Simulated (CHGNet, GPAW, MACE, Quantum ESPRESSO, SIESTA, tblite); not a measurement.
# How far do other methods lie from plane waves? Generalised stacking fault on (110) of BePd (80 atoms)

Aim: forces, pressure of generalised stacking fault on (110) of BePd (80 atoms) at one geometry, from other programs and methods, against plane-wave PBE.

Results are calculated, not measured.

In doubt: a PseudoDojo file used here is known to give poor structures and forces (SIESTA), which bears on pressures, cells, forces and phonons.

## (1) The structure

The cell holds 80 atoms (40 Be and 40 Pd), with edges of 5.63, 7.96 and 19.98 Å. Recipe: CsCl-type BePd (a = 2.813 Å), cell with z along [110], 2 x 2 x 5 periods; the third cell vector is tilted by 0.667 of [001] and lengthened by 0 Å, so the cell holds one fault; displaced by a Gaussian of 0.01 Å. Then every atom was moved at random, 0.05 Å r.m.s. a Cartesian component. The density is 8.61 g/cm³.

## (2) The reference input

Quantum ESPRESSO 7.5: Kohn-Sham DFT, PBE, SSSP efficiency 1.3.0 pseudopotentials, plane waves. Its input, pw.in:

```
&control
  calculation = 'scf'
  pseudo_dir = './pseudo'
  outdir = './tmp'
  disk_io = 'none'
  tprnfor = .true.
  tstress = .true.
/
&system
  ibrav = 0
  nat = 80
  ntyp = 2
  ecutwfc = 55
  ecutrho = 440
  nosym = .true.
  occupations = 'smearing'
  smearing = 'fd'
  degauss = 0.003675
/
&electrons
  conv_thr = 4.0e-07
  electron_maxstep = 100
  mixing_beta = 0.2
  mixing_mode = 'local-TF'
  diagonalization = 'david'
/
ATOMIC_SPECIES
Be 9.012 Be.upf
Pd 106.420 Pd.upf
CELL_PARAMETERS angstrom
5.62600 0.00000 0.00000
0.00000 7.95637 0.00000
1.87531 0.00000 19.89091
ATOMIC_POSITIONS crystal
Be 0.66377 0.00274 0.00047
Pd 0.20982 0.00183 0.10418
Be 0.15367 0.99391 0.00524
Pd 0.71797 0.98761 0.10115
[... 74 atom lines left out ...]
Be 0.20418 0.75625 0.90406
Pd 0.41545 0.74796 0.99427
K_POINTS gamma
```

```console
$ OMP_NUM_THREADS=1 mpirun -np 4 pw.x -in pw.in > output.txt
```

Run time: 4.3 min. Hardware: 4 MPI ranks of Arm Neoverse N1, shared host; peak memory 2.8 GiB; 17 min of CPU time.

It converged with an r.m.s. force component of 0.56 eV/Å and a pressure of 8.8 GPa.

## (3) The other programs

- CHGNet: machine-learned potential, published weights.
- GPAW 26.7.0: PAW with atomic orbitals (LCAO), plane waves or a real-space grid of spacing h.
- MACE: machine-learned potential, published weights.
- Quantum ESPRESSO 7.5: plane waves; labels (QE) give functional, pseudopotential set and cutoffs of waves/density.
- SIESTA 5.4.2: numerical atomic orbitals, whose automatically made sets are far from complete, with PseudoDojo norm-conserving potentials that we converted to its format (checked against plane waves on the same files for H, C, O, Si, Ge and Ca alone); labels give functional, basis size, energy shift and mesh cutoff.
- tblite 0.8.0: extended tight binding, driven from Python.

All use the same cell and atoms, and the electronic-structure runs the same k-mesh.

## (4) Side by side

Differences are against the reference: forces as r.m.s. over components, share as that over the reference's r.m.s. force, slope as the fitted ratio of a run's forces to the reference's.

```csv
run,"Δ force, r.m.s. (meV/Å)",share (%),slope,Δ pressure (GPa),cores,CPU time,memory (GiB)
reference,-,-,-,-,4,17 min,2.8
CHGNet r2SCAN potential,334,59.9,0.445,-6.44,1,-,-
"GPAW PBE, grid h 0.24 Å (coarse)",24.8,4.44,1.013,-,2,-,-
"GPAW PBE, plane waves 550 eV",15.6,2.79,1.013,0.81,2,-,-
MACE MP-0b3 medium potential,257,46.0,0.903,-3.56,1,-,-
MACE MPA-0 medium potential,266,47.6,0.985,-2.12,1,-,-
"QE PBE+D3(BJ), sssp-1.3.0-efficiency, 55/440 Ry",1.71,0.307,0.999,-7.73,4,17 min,2.8
"SIESTA PBE, DZ, shift 0.01 Ry, mesh 300 Ry (coarse)",450,80.6,1.081,11.1,2,-,-
"SIESTA PBE, SZ, shift 0.01 Ry, mesh 300 Ry (coarse)",475,85.2,1.238,57.7,1,-,-
tblite GFN1-xTB,338,60.7,0.969,15.1,1,-,-
```

Rows marked coarse were listed beforehand as settings not expected to be converged; some can still land near the reference.

Runs without a result: GPAW PBE, LCAO dzp, h 0.2 Å (cut off at its time limit); SIESTA PBE, DZP, shift 0.01 Ry, mesh 300 Ry (stopped at the start); GPAW PBE, LCAO dzp, h 0.2 Å, other mixer settings (cut off at its time limit); GPAW PBE, LCAO szp(dzp), h 0.2 Å (cut off at its time limit); SIESTA PBE, SZP, shift 0.01 Ry, mesh 300 Ry (stopped at the start).

At other geometries of this session 5 more runs gave no result.

CPU time is summed over cores on shared hosts, so it is rough.

## (5) What came out

Forces lie from 0.31 % (QE PBE+D3(BJ), sssp-1.3.0-efficiency, 55/440 Ry) to 85 % (SIESTA PBE, SZ, shift 0.01 Ry, mesh 300 Ry, coarse) of the reference's r.m.s. force of 0.56 eV/Å away from it. Other PBE runs on plane waves or a grid: GPAW PBE, plane waves 550 eV 2.8 % of the r.m.s. force; the reference has errors of its own, so differences under a few per cent don't tell which side is nearer the exact PBE result. Tight binding differs by 61 % (tblite GFN1-xTB); it is another model, with fitted parameters of its own, and the xTB methods hold dispersion. Machine-learned potentials differ by 46 % (MACE MP-0b3 medium potential) to 60 % (CHGNet r2SCAN potential); they were trained on other programs' data, some at another functional. The reference samples few k-points for this cell, and its sampling error, which other DFT runs on the same mesh share, can be part of so large a difference.

In the reference's own program, potentials and cutoffs, a change of model alone moves forces by 0.31 % (QE PBE+D3(BJ), sssp-1.3.0-efficiency, 55/440 Ry). Runs with settings chosen to be coarse differ by 4.4 % (GPAW PBE, grid h 0.24 Å) to 85 % (SIESTA PBE, SZ, shift 0.01 Ry, mesh 300 Ry), their programs' other errors included. Pressures at PBE, coarse settings apart, lie +0.81 GPa from the reference's. A pressure off by over 25 GPa (SIESTA PBE, SZ, shift 0.01 Ry, mesh 300 Ry) is no usable stress for this cell.

**Limits.** Periodic xTB results under one method name differ between programs and library versions. The potentials hold different valence shells: 880 electrons in the reference, 720 in GPAW; this bears on differences. The reference's pressure holds the uncorrected Pulay stress of its 55 Ry basis, so small pressure differences may be the reference's own error. A potential file of the SIESTA runs is in doubt, which bears on their forces and pressure. Machine-learned potentials mimic data converged in k, so the reference's own k-point error enters their differences. The cell is under 6 Å thick along one periodic direction, so every atom has periodic images of itself close by, which move with it. The reference's stress is far from hydrostatic: its diagonal is 16.8, 2.0, 7.6 GPa, compression counted positive. The host structure and its lattice constant were typed by rule, without a check against the phase diagram. The electronic-structure runs sample only Γ, in a cell whose shortest periodic width is 6 Å, which is coarse for a cell with partly filled levels. The reference's pressure of 8.8 GPa reflects the volume that the recipe set, positions that aren't this level's minimum and the coarse k-sampling. Spin–orbit coupling is left out. Where levels are smeared, the DFT runs use Fermi–Dirac occupations at 580 K (0.05 eV), and energies are free energies. The atoms were displaced at random, and shares hang on the size of the forces that this gives. The reference's cutoffs and mesh weren't converged further here.

[Logs are printed without paths, hosts, clocks, repeated set-up lines and the standing remarks that a program may print on its own settings, such as how far it seeks lower states.]

[Hosts, paths, dates, database ids (printed as entryN), source tags and the programs' standing remarks are cut or masked in the printed files.]

[Cells were taken only where this reference lay near another plane-wave run.]
